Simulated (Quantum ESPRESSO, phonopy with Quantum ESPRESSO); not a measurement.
# Grüneisen parameters and expansion of CaS (Fm-3m)

Which modes of CaS drive its thermal expansion?

Measurements to reproduce:
- heat capacity C_P per formula unit 47.4 J/mol/K near room temperature (given in “High-Throughput Prediction of Finite-Temperature Properties using the Quasi-Harmonic Approximation”, 2016, arXiv:1603.06924)

Main program and level: Quantum ESPRESSO 7.5; DFT LDA, scalar-relativistic, plane waves, GBRV ultrasoft pseudopotentials.

This is a report of a sequence of runs, with most program output left out.

The database entry behind the starting cell differs from later determinations by our own check (0.1 to 0.3 % short, probably kX units), so it need not match the best structure at ambient conditions.

## (1) The starting structure

It takes space group Fm-3m (No. 225, cubic). Conventional cell: a = 5.686 Å, b = 5.686 Å, c = 5.686 Å, α = 90.00°, β = 90.00°, γ = 90.00°. Nearest to Ca lie 6 S at 2.84 Å. Nearest to S lie 6 Ca at 2.84 Å. Farther neighbours and most contacts between anions are not listed.

## (2) Probe on a coarse mesh

A cheap single point shows whether the cell is a metal or an insulator and how far it is from rest; that sets the k-mesh and the occupations of what follows.

The input, probe.in:

```
&control
   calculation = 'scf'
   prefix = 'x'
   outdir = './tmp'
   pseudo_dir = './pseudo'
   tprnfor = .true.
   tstress = .true.
   verbosity = 'high'
/
&system
   ibrav = 0
   nat = 2
   ntyp = 2
   ecutwfc = 40.0
   ecutrho = 240.0
   occupations = 'smearing'
   smearing = 'gaussian'
   degauss = 0.01
/
&electrons
   conv_thr = 1.0d-07
   mixing_beta = 0.7
   electron_maxstep = 100
/
ATOMIC_SPECIES
 Ca     40.0780  Ca.upf
 S      32.0600  S.upf
CELL_PARAMETERS angstrom
     0.000000000    2.843000000    2.843000000
     2.843000000    0.000000000    2.843000000
     2.843000000    2.843000000    0.000000000
ATOMIC_POSITIONS crystal
 Ca     0.000000000   0.000000000   0.000000000
 S      0.500000000   0.500000000   0.500000000
K_POINTS automatic
 6 6 6 0 0 0
```

Launch:

```console
$ OMP_NUM_THREADS=1 mpirun -n 4 pw.x -nk 4 -in probe.in > probe.out
```

Run time: 2.6 s. Hardware: 4 MPI ranks of Arm Neoverse V1, shared host.

This step gave:

- volume per atom: 22.98 Å³
- pressure: -3.847 GPa
- gap on the k-mesh: 2.140 eV

The start is under -3.8 GPa at this level and looks like an insulator or semiconductor on this mesh.

## (3) Relaxation

The vibrations must be taken about the equilibrium of this functional, not about the starting cell, so the structure is relaxed.

The input, relax.in:

```
&control
   calculation = 'vc-relax'
   prefix = 'x'
   outdir = './tmp'
   pseudo_dir = './pseudo'
   tprnfor = .true.
   tstress = .true.
   forc_conv_thr = 2.0d-05
   etot_conv_thr = 1.0d-07
   nstep = 40
/
&system
   ibrav = 0
   nat = 2
   ntyp = 2
   ecutwfc = 40.0
   ecutrho = 240.0
   occupations = 'fixed'
   nbnd = 10
/
&electrons
   conv_thr = 1.0d-11
   mixing_beta = 0.7
   electron_maxstep = 100
/
&ions
/
&cell
   press_conv_thr = 0.1
/
ATOMIC_SPECIES
 Ca     40.0780  Ca.upf
 S      32.0600  S.upf
CELL_PARAMETERS angstrom
     0.000000000    2.843000000    2.843000000
     2.843000000    0.000000000    2.843000000
     2.843000000    2.843000000    0.000000000
ATOMIC_POSITIONS crystal
 Ca     0.000000000   0.000000000   0.000000000
 S      0.500000000   0.500000000   0.500000000
K_POINTS automatic
 8 8 8 0 0 0
```

Launch:

```console
$ OMP_NUM_THREADS=1 mpirun -n 4 pw.x -nk 4 -in relax.in > relax.out
```

Elapsed: 20 s, on 4 MPI ranks.

The steps of the relaxation:

```csv
step,energy less that of the first step (eV),largest force (eV/Å),volume (Å³)
1,0.0000,0.0000,45.96
2,-0.0188,0.0000,45.06
3,-0.0349,0.0000,43.73
4,-0.0370,0.0000,42.99
5,-0.0370,0.0000,43.04
6,-0.0370,0.0000,43.04
7,-0.0368,0.0000,43.04
```

```csv
"conventional cell, symmetrised",before,after,change
a (Å),5.686,5.563,-2.2 %
b (Å),5.686,5.563,-2.2 %
c (Å),5.686,5.563,-2.2 %
volume (Å³/atom),22.98,21.52,-6.3 %
```

Final coordinates:

```xyz
2
Lattice="0.0000 2.7816 2.7816 2.7816 0.0000 2.7816 2.7816 2.7816 0.0000" Properties=species:S:1:pos:R:3 pbc="T T T"
Ca    0.0000    0.0000    0.0000
S     2.7816    2.7816    2.7816
```

Numbers from this step:

* volume per atom: 21.52 Å³
* pressure: 0.005 GPa
* gap on the k-mesh: 1.973 eV

After the last step pw.x solved the final cell once more on a basis chosen for it, which moves the energy without moving the atoms.

## (4) Self-consistent run

A tight ground state at this cell gives the energy of this member; its pressure is the stress at this cutoff, which can carry an offset from the finite basis.

The input, scf.in:

```
&control
   calculation = 'scf'
   prefix = 'x'
   outdir = './tmp'
   pseudo_dir = './pseudo'
   tprnfor = .true.
   tstress = .true.
/
&system
   ibrav = 0
   nat = 2
   ntyp = 2
   ecutwfc = 40.0
   ecutrho = 240.0
   occupations = 'fixed'
   nbnd = 10
/
&electrons
   conv_thr = 1.0d-12
   mixing_beta = 0.7
   electron_maxstep = 100
/
ATOMIC_SPECIES
 Ca     40.0780  Ca.upf
 S      32.0600  S.upf
CELL_PARAMETERS angstrom
     0.000000000    2.781581266    2.781581266
     2.781581266    0.000000000    2.781581266
     2.781581266    2.781581266    0.000000000
ATOMIC_POSITIONS crystal
 Ca     0.000000000   0.000000000   0.000000000
 S      0.500000000   0.500000000   0.500000000
K_POINTS automatic
 8 8 8 0 0 0
```

Launch:

```console
$ OMP_NUM_THREADS=1 mpirun -n 4 pw.x -nk 4 -in scf.in > scf.out
```

Elapsed: 4.4 s, on 4 MPI ranks.

On a basis chosen for the relaxed cell the pressure is 0.005 GPa, small enough for phonons.

## (5) Born charges and dielectric tensor

In a polar crystal the Born charges and ε∞ give the long-range dipole term that a finite supercell misses. They are those of this k-mesh and were not tested on a denser one; where the gap is small they converge slowly, and the LO modes with them.

The input, ph.in:

```
phonons
&inputph
   prefix = 'x'
   outdir = './tmp'
   fildyn = 'x.dyn'
   tr2_ph = 1.0d-18
   epsil = .true.
/
0.000000000 0.000000000 0.000000000
```

scf.in is that of step 4.

Launch:

```console
$ OMP_NUM_THREADS=1 mpirun -n 4 ph.x -nk 4 -in ph.in > ph.out
```

Elapsed: 61 s, on 4 MPI ranks.

Numbers from this step:

```yaml
gamma_frequencies: -9.77, -9.77, -9.77, 242.7, 242.7, 242.7 cm⁻¹ (negative: imaginary)
gamma_symmetry: T_1u G_15 G_4- I, T_1u G_15 G_4- I, T_1u G_15 G_4- I, T_1u G_15 G_4- I, T_1u G_15 G_4- I, T_1u G_15 G_4- I
```

ε∞:

```
5.42 0.00 0.00
0.00 5.42 0.00
0.00 0.00 5.42
```

Born charge (rows field, columns displacement), before the sum rule (e), principal values of the symmetric part by kind of site:

```csv
atom,atoms with these values,low,middle,high,mean
Ca1,1,2.36,2.36,2.36,2.36
S2,1,-2.36,-2.36,-2.36,-2.36
```

In full for Ca1:

```
2.36 0.00 0.00
0.00 2.36 0.00
0.00 0.00 2.36
```

The Born charges sum to zero within 0.0037 e; the rest is removed before use. Acoustic frequencies in this log differ from zero by the error of the sum rule, which ph.x does not impose.

## (6) Forces on a displaced cell

One atom (for the harmonic constants) or a pair of atoms (for the cubic ones) is moved by a few hundredths of an ångström; the forces on all atoms give a column of force constants. The threshold is tight because the forces are small.

System of this step: CaS. It takes space group Imm2 (No. 44, orthorhombic). The conventional cell has a = 7.867 Å, b = 11.126 Å, c = 7.867 Å, α = 90.00°, β = 90.00°, γ = 90.00°. Ca has 6 S at 2.77 to 2.80 Å nearest. Ca has 6 S at 2.78 Å nearest. Nearest to Ca lie 6 S at 2.78 Å. Nearest to S lie 6 Ca at 2.78 Å. Farther neighbours and most contacts between anions are not listed.

The input, disp-00001.in:

```
&control
   calculation = 'scf'
   prefix = 'x'
   outdir = './tmp'
   pseudo_dir = './pseudo'
   tprnfor = .true.
   disk_io = 'none'
/
&system
   ibrav = 0
   nat = 16
   ntyp = 2
   ecutwfc = 40.0
   ecutrho = 240.0
   occupations = 'fixed'
   nbnd = 66
/
&electrons
   conv_thr = 1.0d-11
   mixing_beta = 0.7
   electron_maxstep = 100
/
ATOMIC_SPECIES
 Ca     40.0780  Ca.upf
 S      32.0600  S.upf
CELL_PARAMETERS angstrom
     0.000000000    5.563162532    5.563162532
     5.563162532    0.000000000    5.563162532
     5.563162532    5.563162532    0.000000000
ATOMIC_POSITIONS crystal
 Ca     0.002542104   0.000000000   0.000000000
 Ca     0.500000000   0.000000000   0.000000000
 Ca     0.000000000   0.500000000   0.000000000
 Ca     0.500000000   0.500000000   0.000000000
 Ca     0.000000000   0.000000000   0.500000000
 Ca     0.500000000   0.000000000   0.500000000
 Ca     0.000000000   0.500000000   0.500000000
 Ca     0.500000000   0.500000000   0.500000000
 S      0.250000000   0.250000000   0.250000000
 S      0.750000000   0.250000000   0.250000000
 S      0.250000000   0.750000000   0.250000000
 S      0.750000000   0.750000000   0.250000000
 S      0.250000000   0.250000000   0.750000000
 S      0.750000000   0.250000000   0.750000000
 S      0.250000000   0.750000000   0.750000000
 S      0.750000000   0.750000000   0.750000000
K_POINTS automatic
 3 3 3 0 0 0
```

Launch:

```console
$ OMP_NUM_THREADS=1 mpirun -n 2 pw.x -nk 2 -in disp-00001.in > disp-00001.out
```

Run time: 2.6 min. Hardware: 2 MPI ranks.

This step gave:

* gap on the k-mesh: 1.972 eV

Force by atom:

```csv
atom,x (eV/Å),y (eV/Å),z (eV/Å),size
Ca1,0.000,-0.086,-0.086,0.121
Ca2,0.000,0.023,0.023,0.032
Ca3,0.018,-0.001,0.005,0.018
Ca4,-0.018,0.005,-0.001,0.018
Ca5,0.018,0.005,-0.001,0.018
Ca6,-0.018,-0.001,0.005,0.018
Ca7,0.000,-0.013,-0.013,0.018
Ca8,0.000,0.013,0.013,0.018
S9,0.000,0.000,0.000,0.000
S10,0.000,0.003,0.003,0.004
S11,0.000,0.023,0.003,0.023
S12,0.000,0.003,0.021,0.021
S13,0.000,0.003,0.023,0.023
S14,0.000,0.021,0.003,0.021
S15,0.000,0.003,0.003,0.004
S16,0.000,0.000,0.000,0.000
```

At this level the gap is 1.97 eV on the k-mesh of the self-consistent run, which can miss the band edges.

## (7) Forces on a displaced cell

disp-00002.in, as its differences from disp-00001.in of step 6:

```diff
@@ -30,3 +30,3 @@
 ATOMIC_POSITIONS crystal
- Ca     0.002542104   0.000000000   0.000000000
+ Ca     0.000000000   0.000000000   0.000000000
  Ca     0.500000000   0.000000000   0.000000000
@@ -38,3 +38,3 @@
  Ca     0.500000000   0.500000000   0.500000000
- S      0.250000000   0.250000000   0.250000000
+ S      0.252542104   0.250000000   0.250000000
  S      0.750000000   0.250000000   0.250000000
```

Launch:

```console
$ OMP_NUM_THREADS=1 mpirun -n 2 pw.x -nk 2 -in disp-00002.in > disp-00002.out
```

Elapsed: 2.9 min, on 2 MPI ranks.

## (8) Phonons, V/V0 1

This step: DFT LDA, scalar-relativistic, plane waves, GBRV ultrasoft pseudopotentials (phonopy with Quantum ESPRESSO 4.10.0 / 7.5).

Elapsed: 2.9 min, on 4 threads.

This step gave:

| Property | Result |
| --- | --- |
| point group | m-3m |
| highest frequency | 352.9 cm⁻¹ |
| Debye temperature from the second moment | 401 K |
| lowest frequency on the path | 0 cm⁻¹ |
| zero-point energy | 0.07732 eV/cell |
| Γ frequencies | 0, 0, 0, 242.4, 242.4, 242.4 cm⁻¹ (negative: imaginary) |

Phonopy, LO-TO term from ph.x's tensors. The phonon branches at the labelled points (cm⁻¹):

```csv
point,branch 1,branch 2,branch 3,branch 4,branch 5,branch 6
Γ,0,0,0,242,242,353
halfway,100,100,193,251,251,289
X,122,122,185,250,250,267
halfway,126,143,182,247,252,267
U,138,174,188,236,253,267
jump to K,138,174,188,236,253,267
halfway,116,142,190,212,256,313
Γ,0,0,0,242,242,353
halfway,114,114,164,231,231,336
L,173,173,209,209,272,285
halfway,159,166,221,222,261,265
W,161,161,197,217,263,263
halfway,136,154,179,241,255,267
X,122,122,185,250,250,267
```

Harmonic. Thermo, by row:

```csv
T (K),F_vib (meV/atom),S (J/mol-atom/K),C_V (J/mol-atom/K)
0,38.66,0,0
50,38.53,1.133,3.557
100,36.66,6.53,12.68
150,31.64,12.79,17.96
200,23.53,18.36,20.6
250,12.74,23.13,22.02
300,-0.33,27.22,22.86
350,-15.38,30.79,23.38
400,-32.16,33.94,23.73
450,-50.49,36.74,23.98
500,-70.2,39.28,24.16
550,-91.16,41.59,24.29
600,-113.3,43.71,24.39
650,-136.4,45.66,24.47
700,-160.6,47.48,24.54
750,-185.6,49.17,24.59
800,-211.5,50.76,24.63
850,-238.2,52.26,24.66
900,-265.7,53.67,24.69
950,-293.8,55,24.72
1000,-322.7,56.27,24.74
```

The modes has structure finer than the step of the table below, so its rows give means over 10 cm⁻¹, whole bins alone (the curve runs from -10 to 372 cm⁻¹). Peaks (cm⁻¹: height): Ca 165.6: 0.0366, 204.1: 0.0168, 252.2: 0.0244; S 136.8: 0.0110, 206.5: 0.0280, 252.2: 0.0385.

Phonopy on the run's constants, 17x17x17 mesh, Gaussian sigma 2.7 cm⁻¹. Table of modes by wavenumber; means over each step; values in 1/cm⁻¹/cell:

```csv
wavenumber (cm⁻¹),Ca,S
0,3.1e-5,2.4e-5
10,9.0e-7,9.0e-7
20,3.5e-5,2.8e-5
30,2.8e-4,2.2e-4
40,2.5e-4,2.0e-4
50,7.9e-4,6.2e-4
60,7.0e-4,5.5e-4
70,0.00136,0.00104
80,0.00198,0.00152
90,0.00232,0.00173
100,0.00381,0.00281
110,0.00565,0.00407
120,0.0101,0.00690
130,0.0147,0.00939
140,0.0179,0.0103
150,0.0215,0.0101
160,0.0291,0.00966
170,0.0297,0.00730
180,0.00835,0.00392
190,0.00789,0.00624
200,0.0110,0.0155
210,0.0111,0.0235
220,0.00930,0.0207
230,0.0124,0.0233
240,0.0182,0.0265
250,0.0233,0.0361
260,0.0217,0.0373
270,0.0119,0.0162
280,0.00606,0.00502
290,0.00479,0.00438
300,0.00377,0.00378
310,0.00319,0.00339
320,0.00262,0.00291
330,0.00207,0.00240
340,0.00147,0.00176
350,6.2e-4,7.5e-4
360,1.9e-5,2.4e-5
```

No LO-TO term. Modes at Γ, with each element's share of the kinetic energy:

```csv
mode,frequency (cm⁻¹),symmetry,Ca %,S %
1,0.0,T1u,56,44
2,0.0,T1u,56,44
3,0.0,T1u,56,44
4,242.4,T1u,44,56
5,242.4,T1u,44,56
6,242.4,T1u,44,56
```

Displacements in mode 6 (242.4 cm⁻¹), the largest set to 1:
```
Ca1  0.00 -0.21 -0.80
S2   0.00  0.27  1.00
```

No mode is imaginary beyond numerical noise along the path.

The time given is that of the 2 pw.x runs on displaced cells behind this step.

## (9) Ground state at this cell, V/V0 1.015

This step: DFT LDA, scalar-relativistic, plane waves, GBRV ultrasoft pseudopotentials (Quantum ESPRESSO 7.5).

System of this step: CaS. It takes space group Fm-3m (No. 225, cubic). The conventional cell has a = 5.591 Å, b = 5.591 Å, c = 5.591 Å, α = 90.00°, β = 90.00°, γ = 90.00°. Nearest to Ca lie 6 S at 2.80 Å. Nearest to S lie 6 Ca at 2.80 Å. Farther neighbours and most contacts between anions are not listed.

Changes to scf.in since step 5:

```diff
@@ -26,5 +26,5 @@
 CELL_PARAMETERS angstrom
-     0.000000000    2.781581266    2.781581266
-     2.781581266    0.000000000    2.781581266
-     2.781581266    2.781581266    0.000000000
+     0.000000000    2.795420207    2.795420207
+     2.795420207    0.000000000    2.795420207
+     2.795420207    2.795420207    0.000000000
 ATOMIC_POSITIONS crystal
```

Launch:

```console
$ OMP_NUM_THREADS=1 mpirun -n 4 pw.x -nk 4 -in scf.in > scf.out
```

Run time: 4.1 s. Hardware: 4 MPI ranks; 16 s of CPU time.

At this level the gap is 2.01 eV on the k-mesh of the self-consistent run, which can miss the band edges.

## (10) Zone-centre response

ph.in is that of step 5.

scf.in is that of step 9.

Launch:

```console
$ OMP_NUM_THREADS=1 mpirun -n 4 ph.x -nk 4 -in ph.in > ph.out
```

Wall time 50 s (4 MPI ranks).

The Born charges sum to zero within 0.0034 e; the rest is removed before use. Acoustic frequencies in this log differ from zero by the error of the sum rule, which ph.x does not impose.

## (11) Forces on a displaced cell

System of this step: CaS. The structure is orthorhombic, space group Imm2 (No. 44). The conventional cell has a = 7.907 Å, b = 11.182 Å, c = 7.907 Å, α = 90.00°, β = 90.00°, γ = 90.00°. Nearest to Ca lie 6 S at 2.78 to 2.81 Å. Nearest to Ca lie 6 S at 2.80 Å. Nearest to S lie 6 Ca at 2.80 Å. Farther neighbours and most contacts between anions are not listed.

Changes to disp-00001.in since step 6:

```diff
@@ -26,7 +26,7 @@
 CELL_PARAMETERS angstrom
-     0.000000000    5.563162532    5.563162532
-     5.563162532    0.000000000    5.563162532
-     5.563162532    5.563162532    0.000000000
+     0.000000000    5.590840413    5.590840413
+     5.590840413    0.000000000    5.590840413
+     5.590840413    5.590840413    0.000000000
 ATOMIC_POSITIONS crystal
- Ca     0.002542104   0.000000000   0.000000000
+ Ca     0.002529519   0.000000000   0.000000000
  Ca     0.500000000   0.000000000   0.000000000
```

Launch:

```console
$ OMP_NUM_THREADS=1 mpirun -n 2 pw.x -nk 2 -in disp-00001.in > disp-00001.out
```

The job ended after 2.6 min (2 MPI ranks; 5.2 min of CPU time).

## (12) Lattice dynamics at this volume, V/V0 1.015

This step: DFT LDA, scalar-relativistic, plane waves, GBRV ultrasoft pseudopotentials (phonopy with Quantum ESPRESSO 4.10.0 / 7.5).

Run time: 2.8 min. Hardware: 4 threads; 11 min of CPU time.

No mode is imaginary beyond numerical noise along the path. The highest zone-centre mode (no LO–TO term) moved by -3.1 % for a volume change of +1.5 %.

The time given is that of the 2 pw.x runs on displaced cells behind this step.

## (13) Self-consistent run, V/V0 0.985

This step: DFT LDA, scalar-relativistic, plane waves, GBRV ultrasoft pseudopotentials (Quantum ESPRESSO 7.5).

System of this step: CaS. The structure is cubic, space group Fm-3m (No. 225). The conventional cell has a = 5.535 Å, b = 5.535 Å, c = 5.535 Å, α = 90.00°, β = 90.00°, γ = 90.00°. Nearest to Ca lie 6 S at 2.77 Å. Nearest to S lie 6 Ca at 2.77 Å. Farther neighbours and most contacts between anions are not listed.

Changes to scf.in since step 10:

```diff
@@ -26,5 +26,5 @@
 CELL_PARAMETERS angstrom
-     0.000000000    2.795420207    2.795420207
-     2.795420207    0.000000000    2.795420207
-     2.795420207    2.795420207    0.000000000
+     0.000000000    2.767603235    2.767603235
+     2.767603235    0.000000000    2.767603235
+     2.767603235    2.767603235    0.000000000
 ATOMIC_POSITIONS crystal
```

Launch:

```console
$ OMP_NUM_THREADS=1 mpirun -n 4 pw.x -nk 4 -in scf.in > scf.out
```

Run time: 4.1 s. Hardware: 4 MPI ranks.

The run ends at a pressure of 1.06 GPa.

## (14) Born charges and dielectric tensor

ph.in is that of step 10.

scf.in is that of step 13.

Launch:

```console
$ OMP_NUM_THREADS=1 mpirun -n 4 ph.x -nk 4 -in ph.in > ph.out
```

Elapsed: 58 s, on 4 MPI ranks; 3.8 min of CPU time.

ε∞:

```
5.47 0.00 0.00
0.00 5.47 0.00
0.00 0.00 5.47
```

The Born charges sum to zero within 0.0040 e; the rest is removed before use. Acoustic frequencies in this log differ from zero by the error of the sum rule, which ph.x does not impose.

## (15) A displaced supercell

System of this step: CaS. The structure is orthorhombic, space group Imm2 (No. 44). Conventional cell: a = 7.828 Å, b = 11.070 Å, c = 7.828 Å, α = 90.00°, β = 90.00°, γ = 90.00°. Nearest to Ca lie 6 S at 2.75 to 2.78 Å. Ca has 6 S at 2.77 Å nearest. Nearest to Ca lie 6 S at 2.77 Å. S has 6 Ca at 2.77 Å nearest. Farther neighbours and most contacts between anions are not listed.

Changes to disp-00001.in since step 11:

```diff
@@ -26,7 +26,7 @@
 CELL_PARAMETERS angstrom
-     0.000000000    5.590840413    5.590840413
-     5.590840413    0.000000000    5.590840413
-     5.590840413    5.590840413    0.000000000
+     0.000000000    5.535206470    5.535206470
+     5.535206470    0.000000000    5.535206470
+     5.535206470    5.535206470    0.000000000
 ATOMIC_POSITIONS crystal
- Ca     0.002529519   0.000000000   0.000000000
+ Ca     0.002554943   0.000000000   0.000000000
  Ca     0.500000000   0.000000000   0.000000000
```

Launch:

```console
$ OMP_NUM_THREADS=1 mpirun -n 2 pw.x -nk 2 -in disp-00001.in > disp-00001.out
```

Run time: 2.5 min. Hardware: 2 MPI ranks.

## (16) Phonons, V/V0 0.985

This step: DFT LDA, scalar-relativistic, plane waves, GBRV ultrasoft pseudopotentials (phonopy with Quantum ESPRESSO 4.10.0 / 7.5).

Run time: 2.7 min. Hardware: 4 threads.

Phonopy, LO-TO term from ph.x's tensors. Phonon branches along the path, in cm⁻¹:

```csv
point,branch 1,branch 2,branch 3,branch 4,branch 5,branch 6
Γ,0,0,0,250,250,359
halfway,100,100,199,259,259,293
X,122,122,186,258,258,276
halfway,127,143,183,255,260,276
U,141,174,190,244,260,276
jump to K,141,174,190,244,260,276
halfway,116,147,194,218,264,318
Γ,0,0,0,250,250,359
halfway,117,117,166,238,238,342
L,179,179,215,215,276,289
halfway,163,168,226,228,268,272
W,161,161,202,222,272,272
halfway,136,156,180,248,263,276
X,122,122,186,258,258,276
```

No mode is imaginary beyond numerical noise along the path. The highest zone-centre mode (no LO–TO term) moved by +3.2 % for a volume change of -1.5 %.

The time given is that of the 2 pw.x runs on displaced cells behind this step.

## (17) Self-consistent run, V/V0 1.03

This step: DFT LDA, scalar-relativistic, plane waves, GBRV ultrasoft pseudopotentials (Quantum ESPRESSO 7.5).

System of this step: CaS. It takes space group Fm-3m (No. 225, cubic). Conventional cell: a = 5.618 Å, b = 5.618 Å, c = 5.618 Å, α = 90.00°, β = 90.00°, γ = 90.00°. Nearest to Ca lie 6 S at 2.81 Å. Nearest to S lie 6 Ca at 2.81 Å. Farther neighbours and most contacts between anions are not listed.

Changes to scf.in since step 14:

```diff
@@ -26,5 +26,5 @@
 CELL_PARAMETERS angstrom
-     0.000000000    2.767603235    2.767603235
-     2.767603235    0.000000000    2.767603235
-     2.767603235    2.767603235    0.000000000
+     0.000000000    2.809123466    2.809123466
+     2.809123466    0.000000000    2.809123466
+     2.809123466    2.809123466    0.000000000
 ATOMIC_POSITIONS crystal
```

Launch:

```console
$ OMP_NUM_THREADS=1 mpirun -n 4 pw.x -nk 4 -in scf.in > scf.out
```

Elapsed: 4.4 s, on 4 MPI ranks; 17 s of CPU time.

The run ends at a pressure of -1.88 GPa.

(Part 1 of 2 ends here.)

[Logs are printed without paths, hosts, clocks, repeated set-up lines and the standing remarks that a program may print on its own settings, such as how far it seeks lower states.]

[Hosts, paths, dates, database ids (printed as entryN), source tags and the programs' standing remarks are cut or masked in the printed files.]

[A step with changed settings may run another functional than the one named; its input shows which.]

[Of the runs on displaced cells, only some may be shown.]
